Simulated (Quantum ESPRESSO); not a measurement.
# Angle-resolved view of the (100) face of hcp Be (16-atom slab), part 5 of 6

Aim: the bands that angle-resolved photoemission would see on the (100) face of hcp Be (16-atom slab), and the vacuum level.

Quantum ESPRESSO 7.5; DFT, PBEsol, plane waves, ultrasoft GBRV pseudopotentials, scalar-relativistic.

So far. Step 2 (The crystal that the slab is cut from): The run ends at a pressure of -4.15 GPa. Step 6 (Projected DOS and spectra): The DOS rests on a finite mesh, so a small value at the Fermi level is uncertain. At the Fermi level the DOS is 1.94 states/eV a cell, and on the broadened curves Be 2p holds 87 % of the total there.

## (7) Bands by layer

The bands are solved at chosen points on the fixed potential, and their plane-wave coefficients give each state's share by layer.

bands.in

```
&control
  calculation = 'bands'
  prefix = 'pes'
  outdir = './tmp'
  pseudo_dir = './pp'
  verbosity = 'high'
/
&system
  ibrav = 0
  nat = 16
  ntyp = 1
  ecutwfc = 40.0
  ecutrho = 200.0
  occupations = 'smearing'
  nbnd = 45
  smearing = 'fd'
  degauss = 0.00367
/
&electrons
  conv_thr = 9.6e-08
  mixing_beta = 0.3
  electron_maxstep = 120
  mixing_mode = 'local-TF'
  diago_full_acc = .true.
/
ATOMIC_SPECIES
Be 9.0122 be_pbesol_v1.4.uspp.F.UPF
CELL_PARAMETERS angstrom
 2.285299930 0.000000000 0.000000000
 0.000000000 3.584200420 0.000000000
 0.000000000 0.000000000 28.513602660
ATOMIC_POSITIONS crystal
Be 0.500000000 0.250000000 0.746611180
Be 1.000000000 0.750000000 0.729560140
Be 1.000000000 0.250000000 0.680661190
Be 0.500000000 0.750000000 0.661460220
Be 0.500000000 0.250000000 0.613451060
Be 1.000000000 0.750000000 0.592546600
Be 1.000000000 0.250000000 0.546273300
Be 0.500000000 0.750000000 0.523136650
Be 0.500000000 0.250000000 0.476863350
Be 1.000000000 0.750000000 0.453726700
Be 1.000000000 0.250000000 0.407453400
Be 0.500000000 0.750000000 0.386548940
Be 0.500000000 0.250000000 0.338539780
Be 1.000000000 0.750000000 0.319338810
Be 1.000000000 0.250000000 0.270439860
Be 0.500000000 0.750000000 0.253388820
K_POINTS crystal
36
 0.50000000 0.00000000 0.00000000 1
 0.45000000 0.00000000 0.00000000 1
 0.40000000 0.00000000 0.00000000 1
 0.35000000 0.00000000 0.00000000 1
 0.30000000 0.00000000 0.00000000 1
 0.25000000 0.00000000 0.00000000 1
 ! [... 28 more points ...]
 0.50000000 0.12500000 0.00000000 1
 0.50000000 0.06250000 0.00000000 1
```

On the command line:

```sh
OMP_NUM_THREADS=1 mpirun -n 4 pw.x -nk 4 -in bands.in > bands.out
```

The log of the run:

```text
[banner, memory and clock lines left out]
Program PWSCF v.7.5 starts

          URL

     Atomic positions and unit cell read from directory:
     ./tmp/pes.save/

     Message from routine setup:
     using ibrav=0 with symmetry is DISCOURAGED, use correct ibrav instead

     G-vector sticks info

     bravais-lattice index     =            0
     lattice parameter (alat)  =       4.3186  a.u.
     unit-cell volume          =    1576.1015 (a.u.)^3
     number of atoms/cell      =           16
     number of atomic types    =            1
     number of electrons       =        64.00
     number of Kohn-Sham states=           45
     kinetic-energy cutoff     =      40.0000  Ry
     charge density cutoff     =     200.0000  Ry
     Exchange-correlation= SLA  PW   PSX  PSC
                           (   1   4  10   8   0   0   0)

     celldm(1)=   4.318591  celldm(2)=   0.000000  celldm(3)=   0.000000
     celldm(4)=   0.000000  celldm(5)=   0.000000  celldm(6)=   0.000000

     crystal axes: (cart. coord. in units of alat)
               a(1) = (   1.000000   0.000000   0.000000 )
               a(2) = (   0.000000   1.568372   0.000000 )
               a(3) = (   0.000000   0.000000  12.476963 )

     reciprocal axes: (cart. coord. in units 2 pi/alat)
               b(1) = (  1.000000  0.000000  0.000000 )
               b(2) = (  0.000000  0.637604  0.000000 )
               b(3) = (  0.000000  0.000000  0.080148 )

     PseudoPot. # 1 for Be read from file:
     ./pp/be_pbesol_v1.4.uspp.F.UPF
     Pseudo is Ultrasoft, Zval =  4.0
     Generated by new atomic code, or converted to UPF format
     Using radial grid of  769 points,  6 beta functions with:
                l(1) =   0
                l(2) =   0
                l(3) =   0
                l(4) =   1
                l(5) =   1
                l(6) =   2
     Q(r) pseudized with 10 coefficients,  rinner =    1.000   1.000   1.000
                                                       1.000   1.000

     atomic species   valence    mass     pseudopotential
     Be                4.00     9.01220     Be( 1.00)

      8 Sym. Ops., with inversion, found ( 4 have fractional translation)

                                    s                        frac. trans.

      isym =  1     identity

 cryst.   s( 1) = (     1          0          0      )
                  (     0          1          0      )
                  (     0          0          1      )

 cart.    s( 1) = (  1.0000000  0.0000000  0.0000000 )
                  (  0.0000000  1.0000000  0.0000000 )
                  (  0.0000000  0.0000000  1.0000000 )

      isym =  2     180 deg rotation - cart. axis [0,0,1]

 cryst.   s( 2) = (    -1          0          0      )    f =(  0.0000000 )
                  (     0         -1          0      )       ( -0.5000000 )
                  (     0          0          1      )       (  0.0000000 )

 cart.    s( 2) = ( -1.0000000  0.0000000  0.0000000 )    f =(  0.0000000 )
                  (  0.0000000 -1.0000000  0.0000000 )       ( -0.7841860 )
                  (  0.0000000  0.0000000  1.0000000 )       (  0.0000000 )

      isym =  3     180 deg rotation - cart. axis [0,1,0]

 cryst.   s( 3) = (    -1          0          0      )    f =(  0.0000000 )
                  (     0          1          0      )       (  0.5000000 )
                  (     0          0         -1      )       ( -0.0000000 )

 cart.    s( 3) = ( -1.0000000  0.0000000  0.0000000 )    f =(  0.0000000 )
                  (  0.0000000  1.0000000  0.0000000 )       (  0.7841860 )
                  (  0.0000000  0.0000000 -1.0000000 )       ( -0.0000000 )

      isym =  4     180 deg rotation - cart. axis [1,0,0]

 cryst.   s( 4) = (     1          0          0      )
                  (     0         -1          0      )
                  (     0          0         -1      )

 cart.    s( 4) = (  1.0000000  0.0000000  0.0000000 )
                  (  0.0000000 -1.0000000  0.0000000 )
                  (  0.0000000  0.0000000 -1.0000000 )

      isym =  5     inversion

 cryst.   s( 5) = (    -1          0          0      )
                  (     0         -1          0      )
                  (     0          0         -1      )

 cart.    s( 5) = ( -1.0000000  0.0000000  0.0000000 )
                  (  0.0000000 -1.0000000  0.0000000 )
                  (  0.0000000  0.0000000 -1.0000000 )

      isym =  6     inv. 180 deg rotation - cart. axis [0,0,1]

 cryst.   s( 6) = (     1          0          0      )    f =(  0.0000000 )
                  (     0          1          0      )       (  0.5000000 )
                  (     0          0         -1      )       ( -0.0000000 )

 cart.    s( 6) = (  1.0000000  0.0000000  0.0000000 )    f =(  0.0000000 )
                  (  0.0000000  1.0000000  0.0000000 )       (  0.7841860 )
                  (  0.0000000  0.0000000 -1.0000000 )       ( -0.0000000 )

      isym =  7     inv. 180 deg rotation - cart. axis [0,1,0]

 cryst.   s( 7) = (     1          0          0      )    f =(  0.0000000 )
                  (     0         -1          0      )       ( -0.5000000 )
                  (     0          0          1      )       (  0.0000000 )

 cart.    s( 7) = (  1.0000000  0.0000000  0.0000000 )    f =(  0.0000000 )
                  (  0.0000000 -1.0000000  0.0000000 )       ( -0.7841860 )
                  (  0.0000000  0.0000000  1.0000000 )       (  0.0000000 )

      isym =  8     inv. 180 deg rotation - cart. axis [1,0,0]

 cryst.   s( 8) = (    -1          0          0      )
                  (     0          1          0      )
                  (     0          0          1      )

 cart.    s( 8) = ( -1.0000000  0.0000000  0.0000000 )
                  (  0.0000000  1.0000000  0.0000000 )
                  (  0.0000000  0.0000000  1.0000000 )

   Cartesian axes

     site n.     atom                  positions (alat units)
         1        Be     tau(   1) = (   0.5000000   0.3920930   9.3154401  )
         2        Be     tau(   2) = (   1.0000000   1.1762790   9.1026949  )
         3        Be     tau(   3) = (   1.0000000   0.3920930   8.4925845  )
         4        Be     tau(   4) = (   0.5000000   1.1762790   8.2530147  )
         5        Be     tau(   5) = (   0.5000000   0.3920930   7.6540062  )
         6        Be     tau(   6) = (   1.0000000   1.1762790   7.3931820  )
         7        Be     tau(   7) = (   1.0000000   0.3920930   6.8158317  )
         8        Be     tau(   8) = (   0.5000000   1.1762790   6.5271566  )
         9        Be     tau(   9) = (   0.5000000   0.3920930   5.9498064  )
        10        Be     tau(  10) = (   1.0000000   1.1762790   5.6611312  )
[...]
k(   11) = (   0.0000000   0.0000000   0.0000000), wk =   0.0555556
        k(   12) = (   0.0000000   0.0398502   0.0000000), wk =   0.0555556
        k(   13) = (   0.0000000   0.0797005   0.0000000), wk =   0.0555556
        k(   14) = (   0.0000000   0.1195507   0.0000000), wk =   0.0555556
        k(   15) = (   0.0000000   0.1594010   0.0000000), wk =   0.0555556
        k(   16) = (   0.0000000   0.1992512   0.0000000), wk =   0.0555556
[...]
cryst. coord.
[...]
k(   29) = (   0.5000000   0.5000000   0.0000000), wk =   0.0555556
        k(   30) = (   0.5000000   0.4375000   0.0000000), wk =   0.0555556
        k(   31) = (   0.5000000   0.3750000   0.0000000), wk =   0.0555556
        k(   32) = (   0.5000000   0.3125000   0.0000000), wk =   0.0555556
        k(   33) = (   0.5000000   0.2500000   0.0000000), wk =   0.0555556
        k(   34) = (   0.5000000   0.1875000   0.0000000), wk =   0.0555556
        k(   35) = (   0.5000000   0.1250000   0.0000000), wk =   0.0555556
        k(   36) = (   0.5000000   0.0625000   0.0000000), wk =   0.0555556

     Dense  grid:    75291 G-vectors     FFT dimensions: (  20,  32, 243)

     Smooth grid:    53943 G-vectors     FFT dimensions: (  18,  30, 225)

     Dynamical RAM for                 wfc:       4.62 MB

     Dynamical RAM for     wfc (w. buffer):       4.62 MB

     Dynamical RAM for           str. fact:       1.15 MB

     Dynamical RAM for           local pot:       0.00 MB

     Dynamical RAM for          nlocal pot:      23.01 MB

     Dynamical RAM for                qrad:       1.14 MB

     Dynamical RAM for          rho,v,vnew:       7.01 MB

     Dynamical RAM for           G-vectors:       4.72 MB

     Dynamical RAM for          h,s,v(r/c):       0.37 MB

     Dynamical RAM for          <psi|beta>:       0.15 MB

     Dynamical RAM for                 psi:       9.25 MB

     Dynamical RAM for                hpsi:       9.25 MB

     Dynamical RAM for                spsi:       9.25 MB

     Dynamical RAM for      wfcinit/wfcrot:       9.29 MB

     Dynamical RAM for           addusdens:      39.92 MB

     The potential is recalculated from file :
     ./tmp/pes.save/charge-density

     negative rho (up, down):  1.011E-04 0.000E+00
     Starting wfcs are   80 randomized atomic wfcs

     Band Structure Calculation
     Davidson diagonalization with overlap

     Computing kpt #:     1  of     9 on this pool

     Computing kpt #:     2  of     9 on this pool

     Computing kpt #:     3  of     9 on this pool

     Computing kpt #:     4  of     9 on this pool

     Computing kpt #:     5  of     9 on this pool

     Computing kpt #:     6  of     9 on this pool

     Computing kpt #:     7  of     9 on this pool

     Computing kpt #:     8  of     9 on this pool

     Computing kpt #:     9  of     9 on this pool

     ethr =  1.50E-10,  avg # of iterations = 50.4

     End of band structure calculation

          k = 0.5000 0.0000 0.0000 (  6704 PWs)   bands (ev):

   -96.4073 -96.3983 -96.3847 -96.3846 -96.3466 -96.3465 -96.3236 -96.3235
   -96.2293 -96.2292 -96.2099 -96.2099 -96.2052 -96.2051 -95.7554 -95.7554
    -3.2163  -3.2051  -2.9521  -2.9322  -2.5622  -2.4257  -2.2257  -0.9444
    -0.7192  -0.0324   0.4240   0.9396   1.5852   2.2108   2.8518   3.3218
     5.0906   5.1183   5.1748   5.4404   5.4510   5.4821   5.9392   6.0259
     6.2577   6.6422   6.8758   8.1327   8.1740

          k = 0.4500 0.0000 0.0000 (  6720 PWs)   bands (ev):

   -96.4075 -96.3985 -96.3849 -96.3848 -96.3467 -96.3467 -96.3238 -96.3237
   -96.2295 -96.2294 -96.2105 -96.2104 -96.2050 -96.2049 -95.7556 -95.7556
    -4.2149  -3.9103  -3.3758  -2.7449  -2.1374  -2.0517  -1.9535  -0.7494
    -0.5582   0.0924   0.5209   1.1438   1.5424   2.5108   2.6988   3.6082
     3.8678   4.2219   4.2557   4.9071   5.6470   5.7702   6.3525   6.4635
     6.5034   6.6070   7.4972   7.7190   8.3659

          k = 0.4000 0.0000 0.0000 (  6720 PWs)   bands (ev):

   -96.4081 -96.3991 -96.3853 -96.3853 -96.3472 -96.3472 -96.3242 -96.3241
   -96.2301 -96.2299 -96.2118 -96.2118 -96.2044 -96.2044 -95.7560 -95.7560
    -5.1181  -4.7978  -4.2331  -3.5301  -2.6178  -1.6442  -1.0587  -0.2213
    -0.0775   0.5847   0.7964   1.6141   1.7398   2.6226   2.7332   2.9832
     3.1292   3.6096   3.8177   3.9142   4.6511   4.8483   5.7203   6.6396
     6.8234   7.5081   7.7064   8.2233   8.4865

          k = 0.3500 0.0000 0.0000 (  6710 PWs)   bands (ev):

   -96.4090 -96.4000 -96.3860 -96.3859 -96.3479 -96.3479 -96.3249 -96.3246
[...]
6.0930   7.3864   7.4116   8.4585   8.7963

          k = 0.3000 0.0000 0.0000 (  6735 PWs)   bands (ev):

[...]
5.2865   6.6605   6.7454   8.0901   8.1091

          k = 0.2500 0.0000 0.0000 (  6747 PWs)   bands (ev):

[...]
5.0953   5.9606   6.4228   7.3848   7.7687

          k = 0.2000 0.0000 0.0000 (  6733 PWs)   bands (ev):

[...]
5.7925   6.0352   6.5625   6.7808   7.4922

          k = 0.1500 0.0000 0.0000 (  6733 PWs)   bands (ev):

[...]
6.5822   6.6712   7.0784   7.1808   7.4374

          k = 0.1000 0.0000 0.0000 (  6733 PWs)   bands (ev):

[...]
6.5737   6.6036   7.4141   7.9556   8.3820

          k = 0.0500 0.0000 0.0000 (  6717 PWs)   bands (ev):

[...]
6.4497   6.5052   7.3149   7.9270   8.5301

          k = 0.0000 0.0000 0.0000 (  6729 PWs)   bands (ev):

[...]
6.4011   6.4658   7.2731   7.9034   8.5490

          k = 0.0000 0.0399 0.0000 (  6713 PWs)   bands (ev):

[...]
6.5051   6.5869   7.3687   7.9999   8.6327

          k = 0.0000 0.0797 0.0000 (  6747 PWs)   bands (ev):

[...]
6.7578   6.8885   7.6409   7.8917   8.2775

          k = 0.0000 0.1196 0.0000 (  6746 PWs)   bands (ev):

[...]
6.9902   7.0871   7.4946   8.0141   8.5301

          k = 0.0000 0.1594 0.0000 (  6760 PWs)   bands (ev):

[...]
7.3576   7.4385   7.8965   8.0334   8.6997

          k = 0.0000 0.1993 0.0000 (  6784 PWs)   bands (ev):

[...]
8.4082   8.4962   8.6285   8.6496   9.3322

[...]
k = 0.5000 0.3188 0.0000 (  6724 PWs)   bands (ev):

[...]
5.7180   5.7180   5.7962   5.7962   7.4329

          k = 0.5000 0.2790 0.0000 (  6688 PWs)   bands (ev):

[...]
5.5388   5.6142   6.0953   6.1980   7.2414

          k = 0.5000 0.2391 0.0000 (  6724 PWs)   bands (ev):

[...]
5.8692   5.9253   6.4206   6.6685   7.0202

          k = 0.5000 0.1993 0.0000 (  6732 PWs)   bands (ev):

[...]
6.2644   6.3853   6.3907   6.7819   6.8858

          k = 0.5000 0.1594 0.0000 (  6712 PWs)   bands (ev):

[...]
6.2711   6.3704   6.6330   6.6670   7.1400

          k = 0.5000 0.1196 0.0000 (  6698 PWs)   bands (ev):

[...]
6.1138   6.6418   6.9020   6.9048   7.6460

          k = 0.5000 0.0797 0.0000 (  6706 PWs)   bands (ev):

[...]
-3.0904  -3.0799  -2.8334  -2.8119  -2.4488  -2.3130  -2.1150  -0.9010
    -0.6797  -0.0434   0.3777   0.8682   1.3727   1.9682   2.2189   2.5504
     4.8124   4.8176   5.1121   5.2286   5.5263   5.7705   5.7775   5.9453
     6.0674   7.0646   7.2174   7.2260   7.5849

          k = 0.5000 0.0399 0.0000 (  6722 PWs)   bands (ev):

   -96.4072 -96.3984 -96.3847 -96.3846 -96.3466 -96.3466 -96.3237 -96.3236
   -96.2293 -96.2292 -96.2099 -96.2099 -96.2053 -96.2052 -95.7554 -95.7554
    -3.1848  -3.1738  -2.9223  -2.9020  -2.5337  -2.3974  -2.1978  -0.9332
    -0.7089  -0.0343   0.4133   0.9234   1.5329   2.1518   2.6697   3.0821
     5.0355   5.1196   5.1250   5.2336   5.5094   5.7626   5.8275   5.9086
     6.1837   6.8277   6.9967   7.7424   8.0524

     XML data file, pseudopotentials, collected wavefunctions

                                        0.00s GPU  (     442 calls)
```

Wall time 52 s (4 MPI ranks of Arm Neoverse V1, shared host).

A(k,E), total over k along the path and E. Zero: Fermi level.

Values in eV⁻¹, 12 rows by 16 columns, each cell a mean:
```
2.4 1.9 2.6 1.4 1.1 2.8 1.0 1.4 1.6 1.7 2.1 3.7 5.4 5.2 4.1 3.5
2.1 3.5 5.3 4.9 5.0 1.6 0.2 0.1 0.1 0.2 1.0 2.7 2.6 1.6 0.7 0.4
1.9 3.6 2.6 2.2 2.0 1.5 1.5 0.3 0.2 1.3 1.5 0.5 0.3 0.2 0.3 1.6
1.6 3.3 2.2 1.1 1.1 0.4 0.6 1.8 1.8 0.9 0.4 0.2 0.2 0.2 1.5 1.8
1.8 2.7 1.6 1.7 1.7 1.1 0.2 0.2 0.3 0.9 1.9 0.9 0.3 1.0 2.6 1.7
1.9 2.1 2.2 1.3 1.4 1.7 1.2 1.1 1.7 1.4 1.4 3.0 1.8 3.7 2.5 1.9
2.0 0.9 2.1 2.3 1.5 1.7 1.9 1.3 0.6 1.1 1.6 3.4 4.9 4.6 2.4 1.9
1.2 1.1 0.5 2.6 3.3 2.7 1.9 1.4 1.8 1.6 1.9 3.3 8.6 2.6 1.3 1.4
2.5 0.8 0.7 0.4 0.9 1.7 1.4 1.7 1.4 1.9 2.1 3.5 1.9 4.8 3.6 2.6
2.8 1.0 0.7 0.9 0.6 1.6 2.2 1.7 1.6 1.9 2.4 2.6 0.3 1.0 3.5 4.4
1.4 1.1 0.9 0.6 0.7 0.6 2.4 2.1 2.0 2.1 3.3 1.0 0.1 0.2 0.3 0.6
0.6 1.4 0.9 0.8 1.0 0.9 1.5 2.3 2.3 2.8 2.5 0.1 0.1 0.1 0.1 0.1
```
Columns: k along the path (Å⁻¹) from 0 to 4.50 (not evenly spaced); rows upwards: E (eV) from -7.7 to 2.65.

A(k,E), top over k along the path and E. Zero: Fermi level.

Values in eV⁻¹, 12 rows by 16 columns, each cell a mean:
```
0.38 0.48 0.77 0.35 0.25 0.39 0.12 0.14 0.16 0.20 0.40 0.53 0.61 0.55 0.41 0.39
0.36 0.84 0.82 0.84 0.89 0.35 0.06 0.03 0.03 0.05 0.21 0.22 0.16 0.11 0.07 0.07
0.38 0.68 0.39 0.39 0.37 0.49 0.59 0.11 0.09 0.51 0.39 0.06 0.03 0.03 0.05 0.31
0.34 0.55 0.39 0.22 0.20 0.09 0.22 0.77 0.80 0.35 0.11 0.04 0.03 0.04 0.30 0.37
0.34 0.45 0.35 0.31 0.32 0.23 0.05 0.09 0.11 0.30 0.53 0.20 0.07 0.27 0.56 0.32
0.30 0.43 0.49 0.30 0.30 0.33 0.33 0.41 0.64 0.50 0.28 0.80 0.73 0.96 0.44 0.31
0.52 0.21 0.45 0.58 0.38 0.43 0.54 0.46 0.21 0.17 0.29 0.68 1.38 0.86 0.55 0.46
0.32 0.16 0.09 0.54 0.81 0.76 0.42 0.19 0.21 0.22 0.37 0.62 0.95 0.55 0.37 0.43
0.46 0.15 0.12 0.06 0.13 0.27 0.29 0.26 0.22 0.33 0.44 0.56 0.18 0.56 0.70 0.61
0.38 0.20 0.12 0.13 0.09 0.19 0.40 0.32 0.28 0.40 0.52 0.32 0.03 0.08 0.29 0.42
0.18 0.25 0.16 0.09 0.10 0.08 0.36 0.44 0.44 0.50 0.56 0.10 0.02 0.02 0.03 0.05
0.06 0.27 0.20 0.14 0.16 0.16 0.22 0.46 0.55 0.56 0.24 0.02 0.01 0.01 0.01 0.02
```
Columns: k along the path (Å⁻¹) from 0 to 4.50 (not evenly spaced); rows upwards: E (eV) from -7.7 to 2.65.

A(k,E), middle over k along the path and E. Zero: Fermi level.

Values in eV⁻¹, 12 rows by 16 columns, each cell a mean:
```
0.85 0.39 0.48 0.24 0.21 0.94 0.41 0.58 0.66 0.63 0.64 1.15 1.76 2.03 1.83 1.41
0.60 0.78 1.54 1.34 1.29 0.36 0.04 0.04 0.04 0.04 0.29 1.31 1.33 0.81 0.28 0.14
0.50 0.98 0.73 0.64 0.55 0.17 0.09 0.02 0.02 0.10 0.31 0.18 0.10 0.09 0.10 0.44
0.40 0.87 0.61 0.27 0.28 0.10 0.04 0.07 0.07 0.06 0.08 0.07 0.05 0.06 0.37 0.42
0.45 0.79 0.40 0.47 0.45 0.29 0.03 0.02 0.02 0.09 0.34 0.21 0.05 0.16 0.54 0.37
0.69 0.56 0.51 0.34 0.38 0.44 0.22 0.08 0.12 0.14 0.38 0.49 0.12 0.72 0.87 0.71
0.42 0.15 0.48 0.46 0.39 0.39 0.36 0.15 0.08 0.35 0.50 1.05 1.07 1.38 0.56 0.45
0.26 0.37 0.13 0.60 0.59 0.50 0.47 0.51 0.65 0.52 0.51 0.94 2.92 0.70 0.25 0.22
0.71 0.22 0.23 0.10 0.30 0.48 0.35 0.52 0.41 0.49 0.51 1.08 0.68 1.54 1.00 0.69
0.94 0.24 0.20 0.30 0.19 0.52 0.66 0.43 0.39 0.45 0.67 0.81 0.09 0.38 1.26 1.49
0.45 0.29 0.22 0.16 0.23 0.18 0.68 0.54 0.48 0.56 0.97 0.35 0.03 0.05 0.11 0.22
0.19 0.41 0.21 0.21 0.26 0.25 0.44 0.60 0.62 0.76 0.84 0.05 0.02 0.02 0.03 0.04
```
Columns: k along the path (Å⁻¹) from 0 to 4.50 (not evenly spaced); rows upwards: E (eV) from -7.7 to 2.65.

[end of part 5 of 6]

[Logs are printed without paths, hosts, clocks, repeated set-up lines and the standing remarks that a program may print on its own settings, such as how far it seeks lower states.]

[Hosts, paths, dates, database ids (printed as entryN), source tags and the programs' standing remarks are cut or masked in the printed files.]

[Maps of the electrostatic potential energy from the unnamed code leave out the sawtooth potential of an applied field or a dipole correction, so their vacuum need not be flat; work functions include it.]
